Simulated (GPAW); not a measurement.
# VInO4 (Cmcm): the V K absorption edge, part 2 of 2

How does the V K edge of VInO4 (Cmcm) move when the bonds are compressed or stretched?

GPAW 26.7.0; X-ray absorption from dipole matrix elements to empty bands, plane-wave PAW LDA+U.

So far. Step 6 (Spectrum with FCH, V atom 3): This run also has another mesh (4×4×3 against 3×3×3), so part of the 22 % r.m.s. difference comes from the mesh. The highest intensity below 24 eV goes from 1.5 eV (3.49) to 1.7 eV (4.61). Step 8 (Spectrum with FCH, V atom 3): The scaled spectrum changes by 14 % r.m.s. The highest intensity below 24 eV goes from 1.5 eV (3.49) to 1.6 eV (4.20).

## (10) Spectrum with FCH, V atom 3

Changed against the first core-hole run: volume scale from 1 to 0.97.

xas.py

```python
import numpy as np
from ase import Atoms
from ase.parallel import parprint, paropen
from gpaw import GPAW, PW, FermiDirac, Mixer, MixerDif, setup_paths
from gpaw.test import gen
setup_paths.insert(0, '.')
gen('V', name='fch1s', xcname='LDA', corehole=(1, 0, 1), write_xml=True)
from gpaw.mpi import world
world.barrier()

atoms = Atoms('In2V2O8',
    cell=[[2.85338185, -4.22785564, 0],
     [2.85338185, 4.22785564, 0],
     [0, 0, 6.52540959]],
    scaled_positions=[[0, 0, 0.5],
     [0, 0, 0],
     [0.36258, 0.63742, 0.75],
     [0.63742, 0.36258, 0.25],
     [0.262, 0.2194, 0.25],
     [0.738, 0.7806, 0.75],
     [0.2194, 0.262, 0.75],
     [0.7806, 0.738, 0.25],
     [0.7497, 0.2503, 0.4566],
     [0.2503, 0.7497, 0.9566],
     [0.2503, 0.7497, 0.5434],
     [0.7497, 0.2503, 0.0434]],
    magmoms=[0.0, 0.0, 2.0, -2.0, 0.0, 0.0, 0.0, 0.0, 0.0, 0.0, 0.0, 0.0],
    pbc=True)
atoms.calc = calc = GPAW(legacy_gpaw=True, mode=PW(500, force_complex_dtype=True), xc='LDA', setups={'V': ':d,4', 2: 'fch1s:d,4'},
    kpts={'size': (3, 3, 3), 'gamma': True}, occupations=FermiDirac(0.02),
    charge=0, mixer=MixerDif(0.05, 8, 50), maxiter=150,
    convergence={'density': 0.0001, 'eigenstates': 1e-6}, txt='scf.txt')
energy = atoms.get_potential_energy() + calc.get_reference_energy()
ef = calc.get_fermi_level()
out = dict(energy=energy, fermi=ef, forces=atoms.get_forces().tolist(), magmoms=atoms.get_magnetic_moments().tolist())
parprint(f'all-electron energy {energy:.4f} eV, Fermi level {ef:.4f} eV')
ev = np.array([[calc.get_eigenvalues(k, s) for k in range(len(calc.get_ibz_k_points()))] for s in range(calc.get_number_of_spins())])
out['homo'], out['lumo'], out['counts'] = ev[ev < ef].max(), ev[ev > ef].min(), sorted(set((ev < ef).sum((0, 2)).tolist()))
out['filled'] = (ev[:, 0] < ef).sum(1).tolist()

from ase.units import Ha
from gpaw.xas import dipole_matrix_elements
nb = int(calc.get_number_of_electrons() / 2) + 107
top, nb = nb, nb + 8 + nb // 12
nscf = calc.fixed_density(kpts={'size': (3, 3, 3), 'gamma': True}, nbands=nb,
    convergence={'bands': top, 'eigenstates': 5e-3}, maxiter=60, txt='nscf.txt')
cell = atoms.cell.array
ops = [cell.T @ U.T @ np.linalg.inv(cell.T) for U in nscf.wfs.kd.symmetry.op_scc]
filled = [50, 50]  # bands filled in the ground state, by spin
E = np.arange(-6, 34, 0.1)
fwhm = np.interp(E, [4, 25], [1.01, 3.5])
Y, X, zero, highest = 0, 0, 1e9, 1e9
for spin in range(nscf.get_number_of_spins()):
    wfs = nscf.wfs
    mine = wfs.bd.get_slice()  # this rank's bands
    A = dipole_matrix_elements(wfs.setups[2])
    eps = np.zeros((wfs.kd.nibzkpts, nb))
    d = np.zeros((3, A.shape[1], wfs.kd.nibzkpts, nb), complex)
    for kpt in wfs.kpt_u:
        if kpt.s == spin and 2 in kpt.P_ani:
            eps[kpt.k, mine] = kpt.eps_n * Ha
            d[:, :, kpt.k, mine] = (kpt.weight * wfs.nspins / 2) ** 0.5 * np.inner(A, kpt.P_ani[2])
    world.sum(eps)
    world.sum(d)
    T = np.einsum('amkn,bmkn->abkn', d, d.conj()).real
    T = sum(np.einsum('ai,ijkn,bj->abkn', R, T, R) for R in ops) / len(ops)
    empty = np.ones_like(eps, bool) & (np.arange(nb) >= filled[spin])
    zero, highest = min(zero, eps[empty].min()), min(highest, eps[:, top - 1].min())
    lines = [(eps, T, empty)] if spin == 0 else lines + [(eps, T, empty)]
for eps, T, empty in lines:
    f = np.einsum('aakn->akn', T).reshape(3, -1)
    x = eps.ravel() - zero
    w = np.interp(x, E, fwhm) / 2.35482
    g = np.exp(-0.5 * ((E[:, None] - x) / w) ** 2) / (w * (2 * np.pi) ** 0.5)
    Y = Y + (f * empty.ravel()) @ g.T
    X = X + (f * ~empty.ravel()) @ g.T
out.update(E=E.round(2).tolist(), xas=Y.tolist(), xes=X.tolist(), zero=zero, valid=highest - zero, nk=len(eps), nb=nb)
for i in range(0, len(E), 10):
    parprint(f'{E[i]:7.2f}', *(f'{v:10.3e}' for v in Y[:, i]))
import json
with paropen('out.json', 'w') as f:
    json.dump(out, f)
```

Launch:

```console
$ OMP_NUM_THREADS=1 mpirun -n 4 gpaw python xas.py
```

It took 2.4 min on 4 MPI ranks of Arm Neoverse V1, shared host; peak memory 0.41 GiB; 9.5 min of CPU time.

```
E (eV)  first run  this run
  -2.0       0.00      0.00
  -1.0       0.00      0.00
   0.0       0.11      0.11
   1.0       2.18      2.17
   2.0       1.82      2.25
   3.0       0.18      0.18
   4.0       0.11      0.10
   5.0       0.30      0.28
   6.0       0.17      0.24
   7.0       0.11      0.10
   8.0       0.32      0.29
   9.0       0.46      0.46
  10.0       0.51      0.49
  11.0       0.70      0.68
  12.0       0.71      0.70
  13.0       0.93      0.86
  14.0       1.24      1.19
  15.0       1.24      1.22
  16.0       1.35      1.30
  17.0       1.71      1.64
  18.0       2.09      2.02
  19.0       2.42      2.38
  20.0       2.51      2.58
  21.0       2.27      2.42
  22.0       1.92      2.06
  23.0       1.66      1.75
  24.0       1.50      1.56
  25.0       1.43      1.46
  26.0       1.45      1.46
  27.0       1.51      1.52
  28.0       1.51      1.54
  29.0       1.48      1.51
  30.0       1.49      1.49
  31.0       1.57      1.54
  32.0       1.68      1.64
```

Against the first run the r.m.s. difference is 6 %. The highest intensity below 24 eV goes from 1.5 eV (3.49) to 1.5 eV (3.82).

The photon energy of the zero moves by -0.06 eV.

## (11) The volumes side by side

```
volume  nearest distance (Å)  shift of the zero (eV)  maximum 1 (eV above own zero)  maximum 2 (eV above own zero)  maximum 3 (eV above own zero)
  0.91                 1.614                   -0.21                            1.7                            5.9                           20.8
  0.94                 1.632                   -0.13                            1.6                            5.7                           20.4
  0.97                 1.649                   -0.06                            1.5                            5.4                           20.0
     1                 1.666                   +0.00                            1.5                            5.2                           19.7
```

The curves, each shifted by its zero's change so that they share one photon-energy axis, counted from the zero at V × 1:

```
E (eV)  V × 0.91  V × 0.94  V × 0.97  V × 1
  -2.0      0.00      0.00      0.00   0.00
  -1.0      0.01      0.00      0.00   0.00
   0.0      0.20      0.16      0.13   0.11
   1.0      3.06      2.70      2.43   2.18
   2.0      2.26      2.13      1.96   1.82
   3.0      0.17      0.17      0.18   0.18
   4.0      0.10      0.10      0.11   0.11
   5.0      0.24      0.27      0.29   0.30
   6.0      0.32      0.28      0.22   0.17
   7.0      0.13      0.11      0.11   0.11
   8.0      0.28      0.29      0.30   0.32
   9.0      0.45      0.46      0.46   0.46
  10.0      0.50      0.49      0.50   0.51
  11.0      0.63      0.67      0.69   0.70
  12.0      0.69      0.68      0.70   0.71
  13.0      0.83      0.85      0.88   0.93
  14.0      1.10      1.16      1.20   1.24
  15.0      1.14      1.20      1.22   1.24
  16.0      1.22      1.27      1.31   1.35
  17.0      1.57      1.60      1.66   1.71
  18.0      1.95      1.99      2.04   2.09
  19.0      2.30      2.37      2.40   2.42
  20.0      2.61      2.62      2.58   2.51
  21.0      2.64      2.53      2.40   2.27
  22.0      2.33      2.18      2.04   1.92
  23.0      1.95      1.84      1.74   1.66
  24.0      1.69      1.61      1.55   1.50
  25.0      1.57      1.49      1.46   1.43
  26.0      1.52      1.48      1.46   1.45
  27.0      1.52      1.54      1.52   1.51
  28.0      1.54      1.58      1.54   1.51
  29.0      1.55      1.55      1.51   1.48
  30.0      1.54      1.51      1.49   1.49
  31.0      1.55      1.53      1.55   1.57
  32.0      1.63      1.62      1.65   1.68
```

## (12) Results

```
absorber and edge                                    : V K, atom 3 of the ground-state input (counted from 1)
surroundings                                         : 2 O at 1.67 Å and 2 O at 1.79 Å (distorted tetrahedral, site symmetry m2m)
highest intensity below 24 eV                        : 1.5 eV above the zero, height 3.49
photon energy of the zero (spin-polarised hole, raw) : 5448.3 eV (LDA puts this hole about 14 eV below PBE, itself good to a few eV)
```

In words: From V × 0.91 to V × 1 the nearest distance grows by 0.052 Å and the zero moves by +0.21 eV. Above their own zero, the maxima move from 1.7 to 1.5 eV, from 5.9 to 5.2 eV and from 20.8 to 19.7 eV. The one highest in energy moves most, in the direction that the rule ΔE·R² ≈ constant for scattering resonances gives. The meshes differ between volumes, which adds to the changes. The V K edge of atom 3, with 2 O at 1.67 Å and 2 O at 1.79 Å (distorted tetrahedral, site symmetry m2m), has its highest intensity of the first 24 eV at 1.5 eV above the zero, near 5450 eV in photon energy (LDA puts this hole about 14 eV below PBE, itself good to a few eV), 3.5 times the mean level of the first 20 eV (Gaussian full width 1.01 eV up to 4 eV, rising linearly to 3.5 eV at 25 eV). At the V K edge of atom 3 polarisation matters most near 1.6 eV, where the curves differ by 4.6 on this scale. The hole lies in one spin channel, while the script sums the empty states of both and takes the lower zero; where the two channels are split, this blurs and shifts the curve. Quadrupole 1s→3d transitions, which feed the pre-edge, are not in the dipole spectrum. The starting moments shrank to 0.00 μB or less, so this is hardly a magnetic state. The holes are only 5.2 Å apart, so the shape is probably not converged with cell size; no larger cell was run here. The mesh is coarse (0.44 Å⁻¹ between points), so small maxima may be mesh ripples. Lifetime broadening is put in by hand, and intensities beyond about 20 eV depend on it and on the partial waves. The structure is a published determination, not relaxed.

[Logs are printed without paths, hosts, clocks, repeated set-up lines and the standing remarks that a program may print on its own settings, such as how far it seeks lower states.]

[Hosts, paths, dates, database ids (printed as entryN), source tags and the programs' standing remarks are cut or masked in the printed files.]

[Lists of maxima count a maximum above −3 eV only where it reaches 4 % of the highest in the window and stands out from its surroundings by 2 % of it (1.5 % where it reaches 55 %); shoulders and weaker maxima are passed over, and of the rest the first, up to two pre-edge ones and the few strongest are named.]
